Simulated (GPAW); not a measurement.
## Sr2GaSbO6 (I4/m): G0W0 with GPAW, start to end

Wanted: ground state, empty states, screening and self-energy for Sr2GaSbO6 (I4/m).

Calculated with GPAW 26.7.0; LDA and many-body steps on it, plane waves.

**1. The starting structure**

Symmetry: I4/m, No. 87, tetragonal system. The conventional cell has a = 5.595 Å, b = 5.595 Å, c = 8.106 Å, α = 90.00°, β = 90.00°, γ = 90.00°. Nearest to Sr lie 12 O at 2.61 to 3.07 Å. Ga has 6 O at 2.00 to 2.04 Å nearest. Nearest to Sb lie 6 O at 2.01 Å. Nearest to O lie 1 Ga at 2.00 Å and 1 Sb at 2.01 Å and 4 Sr at 2.61 to 3.07 Å. O has 1 Sb at 2.01 Å and 1 Ga at 2.04 Å and 4 Sr at 2.80 Å nearest. Farther neighbours and most contacts between anions are not listed.

The cell and positions are those that the Materials Project relaxed with its own functionals (PBE, PBE+U or r2SCAN), kept fixed. Spin-orbit coupling is left out unless a step names it.

**2. Ground state**

This step: GPAW 26.7.0; DFT, LDA, plane waves, PAW.

The ground-state density comes first.

run.py reads:

```python
import json
import numpy as np
from gpaw.mpi import world
from ase import Atoms
from gpaw import GPAW, PW, FermiDirac

atoms = Atoms(['Sr', 'Sr', 'Ga', 'Sb', 'O', 'O', 'O', 'O', 'O', 'O'],
    cell=[[-2.7972940000, 2.7972940000, 4.0529860000],
      [2.7972940000, -2.7972940000, 4.0529860000],
      [2.7972940000, 2.7972940000, -4.0529860000]],
    scaled_positions=[[0.7500000000, 0.2500000000, 0.5000000000],
      [0.2500000000, 0.7500000000, 0.5000000000],
      [0.0000000000, 0.0000000000, 0.0000000000],
      [0.5000000000, 0.5000000000, 0.0000000000],
      [0.7919480000, 0.7086130000, 0.5005610000],
      [0.2913870000, 0.7919480000, 0.0833333333],
      [0.7086130000, 0.2080520000, 0.9166666667],
      [0.2080520000, 0.2913870000, 0.4994390000],
      [0.7479080000, 0.7479080000, 0.0000000000],
      [0.2520920000, 0.2520920000, 0.0000000000]],
    pbc=(True, True, True))
calc = GPAW(mode=PW(600),
    xc='LDA',
    kpts={'size': (6, 6, 6), 'gamma': True},
    occupations=FermiDirac(0.001),
    nbands=-11,
    convergence={'density': 1e-6, 'bands': -3},
    maxiter=100,
    txt='gs.txt')
atoms.calc = calc
res = {'energy': atoms.get_potential_energy()}
kpts = calc.get_ibz_k_points()
res['kpts'] = kpts
res['eigenvalues'] = [calc.get_eigenvalues(kpt=k) for k in range(len(kpts))]
res['n_electrons'] = calc.get_number_of_electrons()
calc.write('gs.gpw')

if world.rank == 0:
    with open('result.json', 'w') as f:
        json.dump(res, f, default=lambda x: x.tolist())
```

Command:

```console
> mpirun -n 4 gpaw python run.py
```

Numbers of over 12 decimals in the logs are rounded to 6 here.

What it wrote:

```text
__  _  _
 | _ |_)|_||  |
 |__||  | ||/\| - 26.7.0

Input parameters:
  mode=PW(ecut=600.0),
  convergence={'density': 1e-06, 'bands': -3},
  kpts=MonkhorstPack(size=(6, 6, 6), gamma=True),
  maxiter=100,
  nbands=-11,
  occupations=Occupations(name='fermi-dirac', width=0.001, fixmagmom=False),
  xc=XC(name='LDA')
  [... matrices ...]
Diagonalizing LCAO Hamiltonian
Converting LCAO to pw mode

        O

            O
        SbSO

        O     OSr

             O
        Ga

Atoms  # Å, Bohr magnetons
|   | symbol |         x |         y |         z |    initial magnetic moments |
| 0 |     Sr |  0.000000 |  2.797294 |  2.026493 | ( 0.0000,  0.0000,  0.0000) |
| 1 |     Sr |  2.797294 |  0.000000 |  2.026493 | ( 0.0000,  0.0000,  0.0000) |
| 2 |     Ga |  0.000000 |  0.000000 |  0.000000 | ( 0.0000,  0.0000,  0.0000) |
| 3 |     Sb |  0.000000 |  0.000000 |  4.052986 | ( 0.0000,  0.0000,  0.0000) |
| 4 |      O |  1.167104 |  1.633329 |  4.052986 | ( 0.0000,  0.0000,  0.0000) |
| 5 |      O |  1.633324 | -1.167108 |  4.052993 | ( 0.0000,  0.0000,  0.0000) |
| 6 |      O |  1.163970 |  3.964402 | -0.000007 | ( 0.0000,  0.0000,  0.0000) |
| 7 |      O |  1.630190 |  1.163965 |  0.000000 | ( 0.0000,  0.0000,  0.0000) |
| 8 |      O | -0.000000 |  0.000000 |  6.062521 | ( 0.0000,  0.0000,  0.0000) |
| 9 |      O | -0.000000 |  0.000000 |  2.043451 | ( 0.0000,  0.0000,  0.0000) |

Unit cell  # Å
| periodic |         x |         y |         z |  lengths |     angles |
|      yes | -2.797294 |  2.797294 |  4.052986 | 5.663603 | 120.804580 |
|      yes |  2.797294 | -2.797294 |  4.052986 | 5.663603 | 120.804580 |
|      yes |  2.797294 |  2.797294 | -4.052986 | 5.663603 |  88.611986 |

Number of symmetries: 2
Symmetry operations  # r_c * U_cc + t_c -> r_c
|   | kind |            matrix            |
| 0 |  E   |  1, 0, 0,  0, 1, 0,  0, 0, 1 |
| 1 |  i   | -1, 0, 0,  0,-1, 0,  0, 0,-1 |

BZ-sampling:
  Number of BZ points: 216
  Number of IBZ points: 112

  Monkhorst-Pack size: [6, 6, 6]
  Monkhorst-Pack shift: [0.083333, 0.083333, 0.083333]

K-points  # in reciprocal-cell coordinates
|     |                                coordinates |     weight |
|   0 | (  0.00000000,   0.00000000,   0.00000000) | 0.00462963 |
|   1 | (  0.00000000,   0.00000000,   0.16666667) | 0.00925926 |
|   2 | (  0.00000000,   0.00000000,   0.33333333) | 0.00925926 |
|   3 | (  0.00000000,   0.00000000,   0.50000000) | 0.00462963 |
|   4 | (  0.00000000,   0.16666667,  -0.33333333) | 0.00925926 |
|   5 | (  0.00000000,   0.16666667,  -0.16666667) | 0.00925926 |
|   6 | (  0.00000000,   0.16666667,   0.00000000) | 0.00925926 |
|   7 | (  0.00000000,   0.16666667,   0.16666667) | 0.00925926 |
|   8 | (  0.00000000,   0.16666667,   0.33333333) | 0.00925926 |
|   9 | (  0.00000000,   0.16666667,   0.50000000) | 0.00925926 |
| ... |                                            |            |
| 111 | (  0.50000000,   0.50000000,   0.50000000) | 0.00462963 |

Plane wave coefficients: 4249
Cutoff: 600.0 eV

Spin-components: 1 (collinear spins)
Bands:           48
Projectors:      51
Spin-degeneracy: 2
Datatype:        complex128

  Storage: CPU
  Wave functions: 365_481_984 bytes (91_370_496 per core)
  Projectors: 304_568_320 bytes (76_142_080 per core)
  [... matrices ...]
Parallelization:
  kpt:    4
  domain: 1
  band:   1

Density:
  Valence electrons: 74.0
  Components: 1
  Grid points: [32 32 32]
  Charge: 0.0  # |e|

Potential:
  Grid points: [32 32 32]

species:
  Sr:
    name:    Strontium
    Z:       38.0
    valence: 10
    core:    28
    charge:  0.0  # [|e|]
    compensation charges:
      type: gauss
      rc: 0.40  # [Å]
      lmax: 2
    cutoffs:
      filter: 2.39  # [Å]
      core: 1.85  # [Å]
    projectors
    | kind |    occ | energy [eV] | rcut [Å] |
    |   4s |  2.000 |     -40.901 |    1.291 |
    |   5s |  2.000 |      -3.641 |    1.291 |
    |   4p |  6.000 |     -22.864 |    1.291 |
    |    p |        |       4.348 |    1.291 |
    |    d |        |       0.000 |    1.254 |

    Using partial waves for Sr as LCAO basis

  Ga:
    name:    Gallium
    Z:       31.0
    valence: 3
    core:    28
    charge:  0.0  # [|e|]
    compensation charges:
      type: gauss
      rc: 0.37  # [Å]
      lmax: 2
    cutoffs:
      filter: 2.06  # [Å]
      core: 4.17  # [Å]
    projectors
    | kind |    occ | energy [eV] | rcut [Å] |
    |   4s |  2.000 |      -9.167 |    1.164 |
    |   4p |  1.000 |      -2.734 |    1.164 |
    |    s |        |      18.045 |    1.164 |
    |    p |        |      24.478 |    1.164 |
    |    d |        |       0.000 |    1.164 |

    Using partial waves for Ga as LCAO basis

  Sb:
    name:    Antimony
    Z:       51.0
    valence: 15
    core:    36
    charge:  0.0  # [|e|]
    compensation charges:
      type: gauss
      rc: 0.36  # [Å]
      lmax: 2
    cutoffs:
      filter: 2.23  # [Å]
      core: 2.23  # [Å]
    projectors
    | kind |    occ | energy [eV] | rcut [Å] |
    |   5s |  2.000 |     -13.069 |    1.154 |
    |   5p |  3.000 |      -4.994 |    1.233 |
    |   4d | 10.000 |     -33.564 |    1.196 |
    |    s |        |      14.142 |    1.154 |
    |    p |        |      22.217 |    1.233 |
    |    d |        |      -6.353 |    1.196 |

    Using partial waves for Sb as LCAO basis

  O:
    name:    Oxygen
    Z:       8.0
    valence: 6
    core:    2
    charge:  0.0  # [|e|]
    compensation charges:
      type: gauss
      rc: 0.21  # [Å]
      lmax: 2
    cutoffs:
      filter: 1.17  # [Å]
      core: 0.83  # [Å]
    projectors
    | kind |    occ | energy [eV] | rcut [Å] |
    |   2s |  2.000 |     -23.752 |    0.688 |
    |   2p |  4.000 |      -9.195 |    0.598 |
    |    s |        |       3.459 |    0.688 |
    |    p |        |      18.016 |    0.598 |
    |    d |        |       0.000 |    0.619 |

    Using partial waves for O as LCAO basis

Reference energy: -413901.410946  # eV

eigensolver:
  PPCG
  Converge bands: -3
  niter=2

density mixing:
  MSR1-Mixer
  Pratt-step length: 0.05
  Maximum mixing coefficient: 0.75
  Old densities: 10
  SVD Regularization: 0.005
  Good broyden scale: 1.0
  Trust region scale: 1.0
  Backstep threshold: 4.0
  History deletion threshold: 6.0
  Fourier metric: weight=20.0, sigma=0.015

occupation numbers:
  Fermi-Dirac:
    width: 0.0010  # eV

poisson solver:
  ecut: 4800.0  # eV

xc functional:
  name: None

Initialization done in: 6.340 s

convergence criteria:
- Maximum integral of absolute [dens]ity change: 1e-06 electrons / valence electron
- Maximum [total energy] change in last 3 cyles: 0.0005 eV / valence electron
- Maximum integral of absolute [eigenst]ate change: 4e-08 eV^2 / valence electron
maximum number of iterations: 100

SCF iterations
|iter     |     time |      energy | eigst |  dens |
|iter:   1|  |  -78.627999 | +0.90 |       |
|iter:   2|  |  -76.809222 | +0.45 | -0.89 |
|iter:   3|  |  -71.448624 | +0.29 | -0.95 |
|iter:   4|  |  -71.336155 | -0.26 | -1.44 |
|iter:   5|  |  -71.329949 | -0.64 | -1.78 |
|iter:   6|  |  -71.330923c| -0.85 | -2.51 |
|iter:   7|  |  -71.330771c| -1.11 | -3.01 |
|iter:   8|  |  -71.330780c| -1.40 | -3.42 |
|iter:   9|  |  -71.330781c| -1.58 | -4.07 |
|iter:  10|  |  -71.330781c| -1.88 | -4.65 |
|iter:  11|  |  -71.330781c| -2.06 | -5.33 |
|iter:  12|  |  -71.330781c| -2.30 | -5.84 |
|iter:  13|  |  -71.330781c| -2.44 | -6.15c|
|iter:  14|  |  -71.330781c| -2.75 | -6.53c|
|iter:  15|  |  -71.330781c| -2.79 | -7.24c|
|iter:  16|  |  -71.330781c| -2.81 | -7.69c|
|iter:  17|  |  -71.330781c| -2.98 | -8.15c|
|iter:  18|  |  -71.330781c| -3.24 | -8.77c|
|iter:  19|  |  -71.330781c| -3.54 | -9.27c|
|iter:  20|  |  -71.330781c| -3.83 | -9.78c|
|iter:  21|  |  -71.330781c| -4.04 |-10.27c|
|iter:  22|  |  -71.330781c| -4.25 |-10.60c|
|iter:  23|  |  -71.330781c| -4.40 |-11.13c|
|iter:  24|  |  -71.330781c| -4.57 |-11.32c|
|iter:  25|  |  -71.330781c| -4.70 |-11.83c|
|iter:  26|  |  -71.330781c| -4.95 |-12.18c|
|iter:  27|  |  -71.330781c| -5.11 |-12.57c|
|iter:  28|  |  -71.330781c| -5.33 |-12.87c|
|iter:  29|  |  -71.330781c| -5.41 |-12.89c|
|iter:  30|  |  -71.330781c| -5.55 |-13.05c|
[...]
|iter:  47|  |  -71.330781c| -7.05 |-13.51c|
|iter:  48|  |  -71.330781c| -7.16 |-13.84c|
|iter:  49|  |  -71.330781c| -7.21 |-14.43c|
|iter:  50|  |  -71.330781c| -7.30 |-14.72c|
|iter:  51|  |  -71.330781c| -7.39 |-14.86c|
|iter:  52|  |  -71.330781c| -7.47c|-14.99c|

Converged in 52 steps
SCF loop duration: 269.021 s (5.173 s/step)
Energy contributions relative to reference atoms: (reference = -413901.410946)
  [... matrices ...]
Energy contributions:
  Kinetic:          56.629982
  Coulomb:         -47.759022
  Zero:             -0.084826
  External:          0.000000
  Xc:              -80.116915
  Entropy:          -0.000000
  Spinorbit:         0.000000
  ----------------------------
  Free energy:     -71.330781
  Extrapolated:    -71.330781

dipole moment: (-32.582651, -32.582651, 26.810007)  # |e|*Ang

Fermi level: 6.619
Eigenvalues  # (at kpt = [0.000, 0.000, 0.000])
| band index |      eig [eV] | occ [0-2] |
|          0 |       -26.401 |     2.000 |
|        ... |               |           |
|         29 |         4.716 |     2.000 |
|         30 |         4.729 |     2.000 |
|         31 |         4.729 |     2.000 |
|         32 |         5.078 |     2.000 |
|         33 |         5.118 |     2.000 |
|         34 |         5.118 |     2.000 |
|         35 |         5.724 |     2.000 |
|         36 |         5.724 |     2.000 |
|         37 |         6.900 |     0.000 |
[...]
|         41 |        11.508 |     0.000 |
|         42 |        11.700 |     0.000 |
|         43 |        12.892 |     0.000 |
|         44 |        13.449 |     0.000 |
|        ... |               |           |
|         47 |        14.723 |     0.000 |

Gap: 1.173 eV
Transition (v -> c):
  (s=0, k=1, n=36, [0.00, 0.00, 0.17]) -> (s=0, k=0, n=37, [0.00, 0.00, 0.00])
Direct/indirect transitions are different
Direct gap: 1.176 eV
Transition at: (s=0, k=0, n=36, [0.00, 0.00, 0.00])
# Writing to gs.gpw (mode='')
  [... matrices ...]
```

Run time: 4.6 min. Hardware: 4 MPI ranks of Intel Xeon Platinum 8488C (Sapphire Rapids), shared host; peak memory 1.4 GiB.

Numbers from this step:

```yaml
total_energy: -71.3308 eV
gap: 1.173 eV
k_of_the_valence_top: 0, 0, 0.1667
k_of_the_conduction_bottom: 0, 0, 0
least_direct_gap: 1.176 eV
```

The gap is indirect, with the least direct gap 0.003 eV higher.

**3. Empty states on the mesh, 4×4×4 mesh, 436 bands**

The sums over transitions need many empty states on a uniform mesh; this step solves for them.

run.py reads:

```python
import json
import numpy as np
from gpaw.mpi import world
from gpaw import GPAW

calc = GPAW('gs.gpw').fixed_density(kpts={'size': (4, 4, 4), 'gamma': True},
    parallel={'domain': 1, 'band': 1},
    txt='nscf.txt')
calc.diagonalize_full_hamiltonian(nbands=436)
calc.write('full.gpw', mode='all')
res = {}
kpts = calc.get_ibz_k_points()
res['kpts'] = kpts
res['eigenvalues'] = [calc.get_eigenvalues(kpt=k) for k in range(len(kpts))]
res['n_electrons'] = calc.get_number_of_electrons()

if world.rank == 0:
    with open('result.json', 'w') as f:
        json.dump(res, f, default=lambda x: x.tolist())
```

Command:

```console
> mpirun -n 4 gpaw python run.py
```

What it wrote:

```text
Diagonalizing LCAO Hamiltonian
Converting LCAO to pw mode
convergence criteria:
- Maximum integral of absolute [eigenst]ate change: 4e-08 eV^2 / valence electron
maximum number of iterations: 100

SCF iterations
|iter     |     time |      energy | eigst |  dens |
|iter:   1|  |             | +1.10 |       |
|iter:   2|  |             | +0.47 |       |
|iter:   3|  |             | +0.07 |       |
[...]
|iter:  43|  |             | -7.33 |       |
|iter:  44|  |             | -7.40 |       |
|iter:  45|  |             | -7.46c|       |
SCF steps: 45
  __  _  _
 | _ |_)|_||  |
 |__||  | ||/\| - 26.7.0

Input parameters:
  mode=PW(ecut=600.0),
  convergence={'density': 1e-06, 'bands': -3},
  gpts=array([32, 32, 32]),
  kpts=MonkhorstPack(size=(4, 4, 4), gamma=True),
  maxiter=100,
  nbands=48,
  occupations=Occupations(name='fermi-dirac', width=0.001, fixmagmom=False),
  parallel={'domain': 1, 'band': 1},
  xc=XC(name='LDA')
Matrix size: 4249x4249
# Writing to full.gpw (mode='all')
  [... matrices ...]
```

It took 8 min on 4 MPI ranks; peak memory 7.8 GiB.

Numbers from this step:

```
gap                                                           : 1.175 eV
k of the valence top                                          : 0, 0, 0.25
k of the conduction bottom                                    : 0, 0, 0
least direct gap                                              : 1.176 eV
k points computed                                             : 36
lowest point of the top converged band, above the valence top : 114.5958 eV
```

On this mesh the gap is 1.175 eV.

(Continued in part 2 of 2.)

[Paths, hosts, dates, memory and timing lines, banners, echoed tables and standing remarks are left out of the program output.]

[Logs are printed without paths, hosts, clocks, repeated set-up lines and the standing remarks that a program may print on its own settings, such as how far it seeks lower states.]

[Runs of the session that timed out or met a known fault of the program may be left out.]

[Hosts, paths, dates, database ids (printed as entryN), source tags and the programs' standing remarks are cut or masked in the printed files.]
